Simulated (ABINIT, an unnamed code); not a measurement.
# A GW chain in ABINIT: KMgF3 (Pm-3m), part 3 of 3

How does a plane-wave GW calculation on KMgF3 (Pm-3m) run from the first input to the gap?

ABINIT 10.8.3.22 (patched build); PBE and many-body steps on it, plane waves. Known limits of the many-body steps: not at the basis limit; coarse k mesh.

So far. Step 4 (Empty states on the mesh, 2×2×2 mesh, 134 bands): On this mesh the gap is 7.354 eV. Step 5 (Screening, 2×2×2 mesh, 122 bands, screening to 176.9 eV): Local fields lower ε∞ by 7 %. On a Γ-centred mesh this coarse the value itself is usually too large, while a short band sum pulls it down.

**6. Self-energy, 2×2×2 mesh, 122 bands, screening to 176.9 eV**

The self-energy is evaluated for the states that the input lists, and the levels follow from it, in one-shot runs by the linearised quasiparticle equation.

This step: G0W0 on PBE, plane waves, norm-conserving pseudopotentials.

File run.abi:

```
acell 3*1.0 Angstrom
rprim 
  3.985900000000 0.000000000000 0.000000000000
  0.000000000000 3.985900000000 0.000000000000
  0.000000000000 0.000000000000 3.985900000000
ntypat 3
znucl 19 12 9
natom 5
typat 1 2 3 3 3
xred 
  0.500000000000 0.500000000000 0.500000000000
  0.000000000000 0.000000000000 0.000000000000
  0.500000000000 0.000000000000 0.000000000000
  0.000000000000 0.500000000000 0.000000000000
  0.000000000000 0.000000000000 0.500000000000
pp_dirpath "pseudos"
pseudos "K.upf, Mg.upf, F.upf"
ecut 38
ngkpt 2 2 2
nshiftk 1
shiftk 0 0 0
kptopt 1
chksymbreak 0
istwfk *1
occopt 1
irdwfk 1
optdriver 4
nband 122
gwcalctyp 0
ecutsigx 38
symsigma 1
nkptgw 2
kptgw 
  0.5000000000 0.5000000000 0.5000000000
  0.0000000000 0.0000000000 0.0000000000
bdgw 
  18 23
  18 23
ecuteps 6.5
irdscr 1
ppmodel 1
indata_prefix "in"
outdata_prefix "out"
tmpdata_prefix "tmp"
```

Command:

```sh
$ abinit run.abi > log
```

Numbers of over 12 decimals in the logs are rounded to 6 here.

The log of the run:

```text
.Version 10.8.3.22 of ABINIT. v10.8.2 released Aug 2026.

 Symmetries : space group Pm -3 m (#221); Bravais cP (primitive cubic)
[... echo of the input left out ...]
== DATASET  1 ==================================================================
-   mpi_nproc: 1, omp_nthreads: -1 (-1 if OMP is not activated)

--- !DatasetInfo
iteration_state: {dtset: 1, }
dimensions: {natom: 5, nkpt: 4, mband: 122, nsppol: 1, nspinor: 1, nspden: 1, mpw: 4801, }
cutoff_energies: {ecut:  38.0, pawecutdg:  -1.0, }
electrons: {nelect:   4.00000000E+01, charge:   0.00000000E+00, occopt:   1.00000000E+00, tsmear:   1.00000000E-02, }

 SIGMA: Calculation of the GW corrections

 Based on a program developped by R.W. Godby, V. Olevano, G. Onida, and L. Reining.
 Incorporated in ABINIT by V. Olevano, G.-M. Rignanese, and M. Torrent.
.Using double precision arithmetic ; gwpc =  8

[... cell and pseudopotentials left out ...]
--------------------------------------------------------------------------------

 ==== K-mesh for the wavefunctions ====
 Number of points in the irreducible wedge :     4
[... list of points left out ...]
 Together with 48 symmetry operations and time-reversal symmetry
 yields     8 points in the full Brillouin Zone.

 ==== Q-mesh for screening function ====
 Number of points in the irreducible wedge :     4
[... list of points left out ...]
 Together with 48 symmetry operations and time-reversal symmetry
 yields     8 points in the full Brillouin Zone.

 vcoul_init : cutoff-mode = AUXILIARY_FUNCTION
 q-points for optical limit:   1
     1)      0.000010    0.000020    0.000030
 setmesh: FFT mesh size selected  =    45x   45x   45
          total number of points  =        91125

 Number of electrons calculated from density =   40.0000; Expected =   40.0000
 average of density, n =  0.093602
 r_s =    1.3663
 omega_plasma =   29.5119 [eV]

 === KS Band Gaps ===
  >>>> For spin  1
   Minimum direct gap =   7.6793 [eV], located at k-point      :   0.0000  0.0000  0.0000
   Fundamental gap    =   7.3534 [eV], Top of valence bands at :   0.5000  0.5000  0.5000
                                       Bottom of conduction at :   0.0000  0.0000  0.0000
 SIGMA fundamental parameters:
 PLASMON POLE MODEL  1
 number of plane-waves for SigmaX                 4801
 number of plane-waves for SigmaC and W            341
 number of plane-waves for wavefunctions          4801
 number of bands                                   122
 number of independent spin polarizations            1
 number of spinorial components                      1
 number of k-points in IBZ                           4
 number of q-points in IBZ                           4
 number of symmetry operations                      48
 number of k-points in BZ                            8
 number of q-points in BZ                            8
 number of frequencies for dSigma/dE                 9
 frequency step for dSigma/dE [eV]                0.25
 number of omega for Sigma on real axis              0
 max omega for Sigma on real axis  [eV]           0.00
 zcut for avoiding poles [eV]                     0.10

 EPSILON^-1 parameters (SCR file):
 dimension of the eps^-1 matrix on file            341
 dimension of the eps^-1 matrix used               341
 number of plane-waves for wavefunctions          4801
 number of bands                                   122
 number of q-points in IBZ                           4
 number of frequencies                               2
 number of real frequencies                          1
 number of imag frequencies                          1

 matrix elements of self-energy operator (all in [eV])

 Perturbative Calculation

--- !SelfEnergy_ee
iteration_state: {dtset: 1, }
kpoint     : [   0.500,    0.500,    0.500, ]
spin       : 1
KS_gap     :   10.483
QP_gap     :   14.866
Delta_QP_KS:    4.383
data: !SigmaeeData |
     Band     E0 <VxcDFT>   SigX SigC(E0)      Z dSigC/dE  Sig(E)    E-E0       E
       18   0.825 -22.989 -30.354   4.941   0.827  -0.209 -24.994  -2.005  -1.180
       19   0.825 -22.989 -30.354   4.941   0.827  -0.209 -24.994  -2.005  -1.180
       20   0.825 -22.989 -30.354   4.941   0.827  -0.209 -24.994  -2.005  -1.180
       21  11.308 -11.314  -5.632  -3.027   0.896  -0.117  -8.936   2.378  13.686
       22  11.308 -11.314  -5.632  -3.027   0.896  -0.117  -8.936   2.378  13.686
       23  11.308 -11.314  -5.632  -3.027   0.896  -0.117  -8.936   2.378  13.686

--- !SelfEnergy_ee
iteration_state: {dtset: 1, }
kpoint     : [   0.000,    0.000,    0.000, ]
spin       : 1
KS_gap     :    7.679
QP_gap     :   11.301
Delta_QP_KS:    3.622
data: !SigmaeeData |
     Band     E0 <VxcDFT>   SigX SigC(E0)      Z dSigC/dE  Sig(E)    E-E0       E
       18   0.499 -22.809 -30.112   4.832   0.829  -0.207 -24.856  -2.047  -1.548
       19   0.499 -22.809 -30.112   4.832   0.829  -0.207 -24.856  -2.047  -1.548
       20   0.499 -22.809 -30.112   4.832   0.829  -0.207 -24.856  -2.047  -1.548
       21   8.179 -10.716  -6.020  -2.937   0.895  -0.117  -9.142   1.575   9.753
       22  10.942 -10.106  -4.678  -2.976   0.900  -0.111  -7.899   2.207  13.149
       23  10.942 -10.106  -4.678  -2.976   0.900  -0.111  -7.899   2.207  13.149

== END DATASET(S) ==============================================================
================================================================================

 -outvars: echo values of variables after computation  --------
           etotal      0.0000000000E+00
            nband         122
             nkpt           4
          spgroup         221
 [... the other variables as echoed above ...]

 Calculation completed.
```

Numbers from this step:

- G0W0 gap on the points computed: 10.93 eV
- starting gap on the mesh: 7.354 eV
- k of the valence top: 0.5, 0.5, 0.5
- k of the conduction bottom: 0, 0, 0
- Z at the valence top: 0.827
- Z at the conduction bottom: 0.895
- least direct G0W0 gap on the computed points: 11.30 eV

The gap on the mesh goes from 7.35 eV to 10.93 eV, a correction of +3.58 eV.

Limits: finite bands, cutoff and mesh; coarse k mesh. v1 is the top filled band, c1 the lowest empty one. The levels before and after the correction (eV, zero at the valence-band top of each column):

```csv
,conduction bottom,valence top
Kohn-Sham,7.35,0.00
G0W0,10.93,0.00
```

|  | level | energy (eV) |
| --- | --- | --- |
| Kohn-Sham | (0.5 0.5 0.5) v3-v1 | 0.000 |
| Kohn-Sham | (0.5 0.5 0.5) c1-c3 | 10.483 |
| Kohn-Sham | Γ v3-v1 | -0.326 |
| Kohn-Sham | Γ c1 | 7.354 |
| Kohn-Sham | Γ c2-c3 | 10.117 |
| G0W0 | (0.5 0.5 0.5) v3-v1 | 0.000 |
| G0W0 | (0.5 0.5 0.5) c1-c3 | 14.866 |
| G0W0 | Γ v3-v1 | -0.368 |
| G0W0 | Γ c1 | 10.933 |
| G0W0 | Γ c2-c3 | 14.329 |

**8. Results**

| Quantity | Value |
| --- | --- |
| PBE gap | 7.35 eV, indirect |
| G0W0 gap on the mesh | 10.93 eV |
| GW settings | 2×2×2 mesh, 122 bands, screening to 176.9 eV, Godby-Needs plasmon pole |
| known limits | not at the basis limit; coarse k mesh |

G0W0 moves the gap on the mesh from 7.35 eV to 10.93 eV (+3.58 eV), with Z of 0.83 and 0.90 at the edges. Local fields lower the RPA ε∞ on this mesh from 2.19 to 2.04; a Γ-centred mesh this coarse tends to raise both, most where the direct gap is narrow, while a short band sum lowers them. Only 2 of the mesh's irreducible points were corrected, so a valley elsewhere could overtake. Bands and cutoff are finite, so the gap is not at the basis limit. The miss can reach some tenths of an eV and take either sign; the mesh is an error of its own. In the G0W0 run levels were corrected at 2 k points alone, so a gap called «on the mesh» is the least over those, and an edge elsewhere would be missed. The 2×2×2 mesh is coarse for this cell, which bears on the long-range parts of exchange and screening. This is the ideal cubic cell; many perovskites, halides above all, are cubic only on average, and local tilts or off-centring can widen the gap.

[Paths, hosts, dates, memory and timing lines, banners, echoed tables and standing remarks are left out of the program output.]

[Logs are printed without paths, hosts, clocks, repeated set-up lines and the standing remarks that a program may print on its own settings, such as how far it seeks lower states.]

[Runs of the session that timed out or met a known fault of the program may be left out.]

[Hosts, paths, dates, database ids (printed as entryN), source tags and the programs' standing remarks are cut or masked in the printed files.]

[G0W0 gaps are taken among the corrected bands and points alone; a level outside them can change the order at an edge.]

[Where the unnamed code stands beside ABINIT at settings called matched, ABINIT's density can come from a denser mesh and the files from another edition; pairs whose starting gaps differed by over 0.03 eV were left out, so agreement reads better than it is.]
